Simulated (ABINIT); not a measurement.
# Au (Gold): phonons and their coupling to the electrons, part 4 of 5

Aim: phonons of metallic Au (Gold) and how strongly they couple to the electrons.

ABINIT 10.8.3; DFT LDA, scalar-relativistic, plane waves, PseudoDojo norm-conserving pseudopotentials.

So far. Step 7 (Interpolated phonon bands): All branches are real along the path. Step 8 (Sums over the zone): At 300 K the heat capacity has reached 98 % of the Dulong-Petit value. The relaxed cell has a = 4.045 Å (conventional setting).

The database entry behind the starting cell differs from later determinations by our own check (0.1 to 0.3 % short, probably kX units), so it need not match the best structure at ambient conditions.

## 10. Electron-phonon sums

The double-delta sum over the Fermi surface is done by tetrahedra, which need no width.

File eph.abi:

```
# electron-phonon driver
optdriver 7
eph_task 1
getwfk_filepath "nscfo_WFK"
getddb_filepath "all_DDB"
getdvdb_filepath "all_DVDB"
ddb_ngqpt 4 4 4
eph_intmeth 2
eph_fsewin 0.15
symdynmat 0
dipdip 0
dipquad 0
quadquad 0
ph_ngqpt 12 12 12
ph_nqshift 1
ph_qshift 0.0 0.0 0.0
ph_intmeth 1
ph_smear 3.0 meV
ph_ndivsm 8
ph_nqpath 3
ph_qpath 
    0.0 0.0 0.0
    0.5 0.0 0.5
    0.625 0.25 0.625
prtphdos 0

# basis, mesh and filling
ecut 32.0
ngkpt 24 24 24
nshiftk 1
shiftk 0.0 0.0 0.0
istwfk *1
occopt 7
tsmear 0.01
nband 16
nstep 100
diemac 1000000.0
prtebands 0
prtgsr 0

# cell and atoms
acell 3*1.0 Angstrom
rprim 
    0.0 2.022567032 2.022567032
    2.022567032 0.0 2.022567032
    2.022567032 2.022567032 0.0
ntypat 1
znucl 79
natom 1
typat 1
xred 
    0.0 0.0 0.0
pp_dirpath "./pseudo"
pseudos "Au.upf"
```

Launch:

```console
mrgdv merge all_DVDB dfpt_gammao_POT1 dfpt_qo_DS1_POT1 dfpt_qo_DS1_POT2 dfpt_qo_DS2_POT1 dfpt_qo_DS2_POT2 dfpt_qo_DS3_POT1 dfpt_qo_DS4_POT1 dfpt_qo_DS4_POT2 dfpt_qo_DS4_POT3 dfpt_qo_DS5_POT1 dfpt_qo_DS5_POT3 dfpt_qo_DS6_POT1 dfpt_qo_DS7_POT1 dfpt_qo_DS7_POT2
OMP_NUM_THREADS=1 mpirun -n 8 abinit eph.abi > eph.log
```

eph.abo, the main output file:

```text
[banners, grids, parts of the stress and lines that vanish by symmetry left out]
- input  file    -> eph.abi
- output file    -> eph.abo
- root for input  files -> ephi
- root for output files -> epho

 Symmetries : space group Fm -3 m (#225); Bravais cF (face-center cubic)
================================================================================
 Values of the parameters that define the memory need of the present run
     intxc =       0    ionmov =       0      iscf =       7    lmnmax =       7
     lnmax =       7     mgfft =      30  mpssoang =       4    mqgrid =    3001
     natom =       1  nloc_mem =       1    nspden =       1   nspinor =       1
    nsppol =       1      nsym =      48    n1xccc =    2501    ntypat =       1
    occopt =       7   xclevel =       1
-    mband =          16        mffmem =           1         mkmem =          52
       mpw =         982          nfft =       27000          nkpt =         413
================================================================================
================================================================================

--------------------------------------------------------------------------------
------------- Echo of variables that govern the present computation ------------
--------------------------------------------------------------------------------
-
- outvars: echo of selected default values
-   iomode0 =  0 , fftalg0 =312 , wfoptalg0 =  0
-
- outvars: echo of global parameters not present in the input file
-  max_nthreads =    1
-
 -outvars: echo values of preprocessed input variables --------
            acell      1.8897261259E+00  1.8897261259E+00  1.8897261259E+00 Bohr
              amu      1.96966540E+02
        ddb_ngqpt        4    4    4
           dipdip           0
          dipquad           0
             ecut      3.20000000E+01 Hartree
       eph_fsewin      1.50000000E-01 Hartree
-          fftalg         312
           istwfk        1    0    0    0    0    0    0    0    0    0
                         0    0    1    0    0    0    0    0    0    0
                         0    0    0    0    0    0    0    0    0    0
                         0    0    0    0    0    0    0    0    0    0
                         0    0    0    0    0    0    0    0    0    0
                       outvar_i_n : Printing only first  50 k-points.
              ixc       -1012
              kpt      0.00000000E+00  0.00000000E+00  0.00000000E+00
                       4.16666667E-02  0.00000000E+00  0.00000000E+00
                       8.33333333E-02  0.00000000E+00  0.00000000E+00
                       1.25000000E-01  0.00000000E+00  0.00000000E+00
                       [...]
                       outvar_i_n : Printing only first  50 k-points.
         kptrlatt       24    0    0      0   24    0      0    0   24
          kptrlen      1.29726300E+02
P           mkmem          52
            natom           1
            nband          16
            ngfft          30      30      30
             nkpt         413
            nstep         100
             nsym          48
           ntypat           1
              occ      2.000000  2.000000  2.000000  2.000000  2.000000  2.000000
                       2.000000  2.000000  2.000000  1.000000  0.000000  0.000000
                       0.000000  0.000000  0.000000  0.000000
                       2.000000  2.000000  2.000000  2.000000  2.000000  2.000000
                       [...]
                       prtocc : prtvol=0, do not print more k-points.
           occopt           7
        optdriver           7
       ph_intmeth        1
        ph_ndivsm           8
         ph_ngqpt       12   12   12
        ph_nqpath           3
         ph_smear      1.10247967E-04 Hartree
        prtebands           0
           prtgsr           0
         prtphdos           0
         quadquad           0
            rprim      0.0000000000E+00  2.0225670320E+00  2.0225670320E+00
                       2.0225670320E+00  0.0000000000E+00  2.0225670320E+00
                       2.0225670320E+00  2.0225670320E+00  0.0000000000E+00
          spgroup         225
        symdynmat        0
           symrel      1  0  0   0  1  0   0  0  1      -1  0  0   0 -1  0   0  0 -1
                       0 -1  1   0 -1  0   1 -1  0       0  1 -1   0  1  0  -1  1  0
                      -1  0  0  -1  0  1  -1  1  0       1  0  0   1  0 -1   1 -1  0
                       0  1 -1   1  0 -1   0  0 -1       0 -1  1  -1  0  1   0  0  1
                       [...]
            typat      1
              wtk        0.00007    0.00058    0.00058    0.00058    0.00058    0.00058
                         0.00058    0.00058    0.00058    0.00058    0.00058    0.00058
                         0.00029    0.00043    0.00174    0.00174    0.00174    0.00174
                         0.00174    0.00174    0.00174    0.00174    0.00174    0.00174
                       [...]
                       outvars : Printing only first  50 k-points.
            znucl       79.00000

================================================================================

 chkinp: Checking input parameters for consistency.

================================================================================
== DATASET  1 ==================================================================
-   mpi_nproc: 8, omp_nthreads: 1 (-1 if OMP is not activated)

--- !DatasetInfo
iteration_state: {dtset: 1, }
dimensions: {natom: 1, nkpt: 413, mband: 16, nsppol: 1, nspinor: 1, nspden: 1, mpw: 982, }
cutoff_energies: {ecut:  32.0, pawecutdg:  -1.0, }
electrons: {nelect:   1.90000000E+01, charge:   0.00000000E+00, occopt:   7.00000000E+00, tsmear:   1.00000000E-02, }
meta: {optdriver: 7, eph_task: 1, }
...

 mkfilename: getwfk from: nscfo_WFK

 mkfilename: getddb from: all_DDB

 mkfilename: getdvdb from: all_DVDB

- Reading GS states from WFK file: nscfo_WFK
- Reading DDB from file: all_DDB
- Reading DVDB from file: all_DVDB

  ==== Info on the Cryst% object ====
 Real(R)+Recip(G) space primitive vectors, cartesian coordinates (Bohr,Bohr^-1):
 R(1)=  0.0000000  3.8220978  3.8220978  G(1)= -0.1308182  0.1308182  0.1308182
 R(2)=  3.8220978  0.0000000  3.8220978  G(2)=  0.1308182 -0.1308182  0.1308182
 R(3)=  3.8220978  3.8220978  0.0000000  G(3)=  0.1308182  0.1308182 -0.1308182
 Unit cell volume ucvol=  1.1166971E+02 bohr^3
 Angles (23,13,12)=  6.00000000E+01  6.00000000E+01  6.00000000E+01 degrees
 Time-reversal symmetry is present
 Reduced atomic positions [iatom, xred, symbol]:
    1)    0.0000000  0.0000000  0.0000000  Au

 DDB file with 8 blocks has been read.
- Cannot find dielectric tensor and Born effective charges in DDB file: all_DDB
 Values initialized with zeros.
- Cannot find quadrupole tensor in DDB file: all_DDB
 Values initialized with zeros.
       Homogeneous q point set in the B.Z.
 Grid q points  :       64
  1)   0.00000000E+00  0.00000000E+00  0.00000000E+00
  2)   2.50000000E-01  0.00000000E+00  0.00000000E+00
  3)   5.00000000E-01  0.00000000E+00  0.00000000E+00
  4)  -2.50000000E-01  0.00000000E+00  0.00000000E+00
  5)   0.00000000E+00  2.50000000E-01  0.00000000E+00
  6)   2.50000000E-01  2.50000000E-01  0.00000000E+00
  7)   5.00000000E-01  2.50000000E-01  0.00000000E+00
  8)  -2.50000000E-01  2.50000000E-01  0.00000000E+00
  9)   0.00000000E+00  5.00000000E-01  0.00000000E+00
 10)   2.50000000E-01  5.00000000E-01  0.00000000E+00
 11)   5.00000000E-01  5.00000000E-01  0.00000000E+00
 12)  -2.50000000E-01  5.00000000E-01  0.00000000E+00
 13)   0.00000000E+00 -2.50000000E-01  0.00000000E+00
 14)   2.50000000E-01 -2.50000000E-01  0.00000000E+00
[...]
58)   2.50000000E-01  5.00000000E-01 -2.50000000E-01
 59)   5.00000000E-01  5.00000000E-01 -2.50000000E-01
 60)  -2.50000000E-01  5.00000000E-01 -2.50000000E-01
 61)   0.00000000E+00 -2.50000000E-01 -2.50000000E-01
 62)   2.50000000E-01 -2.50000000E-01 -2.50000000E-01
 63)   5.00000000E-01 -2.50000000E-01 -2.50000000E-01
 64)  -2.50000000E-01 -2.50000000E-01 -2.50000000E-01

 The interatomic forces have been obtained

--- Pseudopotential description ------------------------------------------------
- pspini: atom type   1  psp file is ./pseudo/Au.upf

   6.12821079E+02                                ecore*ucvol(ha*bohr**3)
--------------------------------------------------------------------------------

 Linear tetrahedron method.
 Mesh step:  10.0 (meV) with npts: 14764
 From emin: ***** to emax:  45.8 (eV)
 Number of k-points in the IBZ: 413
 Fermi level:   1.33078096E+01 (eV)
 Total electron DOS at Fermi level in states/eV:   2.81173241E-01
 Total number of electrons at eF:   19.0

- Writing electron DOS to file: epho_EDOS

 ==== Fermi surface info ====
 FS integration done with tetrahedron method
 Total number of k-points in the full mesh: 13824
 For spin: 1
    Number of BZ k-points close to the Fermi surface: 13824 [100.0 %]
    Maximum number of bands crossing the Fermi level: 5
    min band: 7
    Max band: 11

 q-point =    0.000000E+00    0.000000E+00    0.000000E+00
 Mode number    Frequency (Ha)  Linewidth (Ha)  Lambda(q,n)
    1        0.000000E+00    0.000000E+00    0.000000E+00
    2        0.000000E+00    0.000000E+00    0.000000E+00
    3        0.000000E+00    0.000000E+00    0.000000E+00

 q-point =    2.500000E-01    0.000000E+00    0.000000E+00
 Mode number    Frequency (Ha)  Linewidth (Ha)  Lambda(q,n)
    1        1.753205E-04    3.787225E-08    5.126032E-02
    2        1.753205E-04    3.787235E-08    5.126045E-02
    3        5.007764E-04    1.867633E-07    3.098342E-02

 q-point =    5.000000E-01    0.000000E+00    0.000000E+00
 Mode number    Frequency (Ha)  Linewidth (Ha)  Lambda(q,n)
    1        2.793972E-04    8.890699E-08    4.738243E-02
    2        2.793972E-04    8.890713E-08    4.738250E-02
    3        7.313088E-04    2.734405E-07    2.127094E-02

 q-point =    2.500000E-01    2.500000E-01    0.000000E+00
 Mode number    Frequency (Ha)  Linewidth (Ha)  Lambda(q,n)
    1        2.606761E-04    5.986466E-08    3.665165E-02
    2        2.606761E-04    5.986466E-08    3.665165E-02
    3        5.224733E-04    6.203302E-07    9.454100E-02

 q-point =    5.000000E-01    2.500000E-01    0.000000E+00
 Mode number    Frequency (Ha)  Linewidth (Ha)  Lambda(q,n)
    1        3.305233E-04    3.023896E-07    1.151564E-01
[...]
q-point =   -2.500000E-01    2.500000E-01    0.000000E+00
 Mode number    Frequency (Ha)  Linewidth (Ha)  Lambda(q,n)
[...]
3        6.107226E-04    3.651341E-07    4.072770E-02

 q-point =    5.000000E-01    5.000000E-01    0.000000E+00
 Mode number    Frequency (Ha)  Linewidth (Ha)  Lambda(q,n)
    1        4.030657E-04    6.941384E-08    1.777542E-02
    2        4.030657E-04    6.941384E-08    1.777542E-02
    3        7.091926E-04    3.779236E-07    3.126088E-02

 q-point =   -2.500000E-01    5.000000E-01    2.500000E-01
 Mode number    Frequency (Ha)  Linewidth (Ha)  Lambda(q,n)
    1        3.975126E-04    4.480597E-07    1.179667E-01
    2        5.593832E-04    3.625810E-07    4.820717E-02
    3        5.593832E-04    3.625854E-07    4.820775E-02

 lambda=   0.1623

== END DATASET(S) ==============================================================
================================================================================

 -outvars: echo values of variables after computation
            acell      1.8897261259E+00  1.8897261259E+00  1.8897261259E+00 Bohr
           etotal      0.0000000000E+00
            fcart      0.0000000000E+00  0.0000000000E+00  0.0000000000E+00
           strten      0.0000000000E+00  0.0000000000E+00  0.0000000000E+00
================================================================================
```

Wall time 36 s (8 MPI ranks of AMD EPYC 9B14 (Zen 4), shared host).

Read from the output:

```yaml
electron_phonon_coupling_constant: 0.1623
density_of_states_at_the_fermi_level: 0.2812 states/eV/cell
logarithmic_mean_frequency_weighted_by_the_coupling: 120.2 K
```

Couplings of single modes at the solved wavevectors; frequencies and widths converted from Hartree. Mode couplings:

```
 q (fractions)  mode  frequency (cm⁻¹)   lambda  linewidth (GHz)
      0.25 0 0     1              38.5   0.0513             0.25
      0.25 0 0     2              38.5   0.0513             0.25
      0.25 0 0     3             109.9    0.031             1.23
       0.5 0 0     1              61.3   0.0474             0.58
       0.5 0 0     2              61.3   0.0474             0.58
       0.5 0 0     3             160.5   0.0213              1.8
   0.25 0.25 0     1              57.2   0.0367             0.39
   0.25 0.25 0     2              57.2   0.0367             0.39
   0.25 0.25 0     3             114.7   0.0945             4.08
    0.5 0.25 0     1              72.5   0.1152             1.99
    0.5 0.25 0     2              90.5   0.0761             2.05
    0.5 0.25 0     3             143.8   0.0187             1.27
  -0.25 0.25 0     1              56.6  5.00e-4             0.01
  -0.25 0.25 0     2              91.5   0.0687             1.89
  -0.25 0.25 0     3               134   0.0407              2.4
     0.5 0.5 0     1              88.5   0.0178             0.46
     0.5 0.5 0     2              88.5   0.0178             0.46
     0.5 0.5 0     3             155.6   0.0313             2.49
-0.25 0.5 0.25     1              87.2    0.118             2.95
-0.25 0.5 0.25     2             122.8   0.0482             2.39
-0.25 0.5 0.25     3             122.8   0.0482             2.39
```

ω_log is not in the output file: it is worked out here from the mode couplings with the weights of the stars. The run also writes an interpolated α²F; it is smeared by 3 meV, which distorts soft spectra, and is not used here.

λ sums to 0.16 on the q mesh, where the acoustic modes at Γ count as zero; the strongest single coupling, 0.12, is that of mode 1 at q = (-0.25 0.5 0.25) (the Gaussian sums give totals of 0.19 and 0.19).

[end of part 4 of 5]

[Host names and launcher messages were left out of these logs when they were recorded.]

[Logs are printed without paths, hosts, clocks, repeated set-up lines and the standing remarks that a program may print on its own settings, such as how far it seeks lower states.]

[Hosts, paths, dates, database ids (printed as entryN), source tags and the programs' standing remarks are cut or masked in the printed files.]
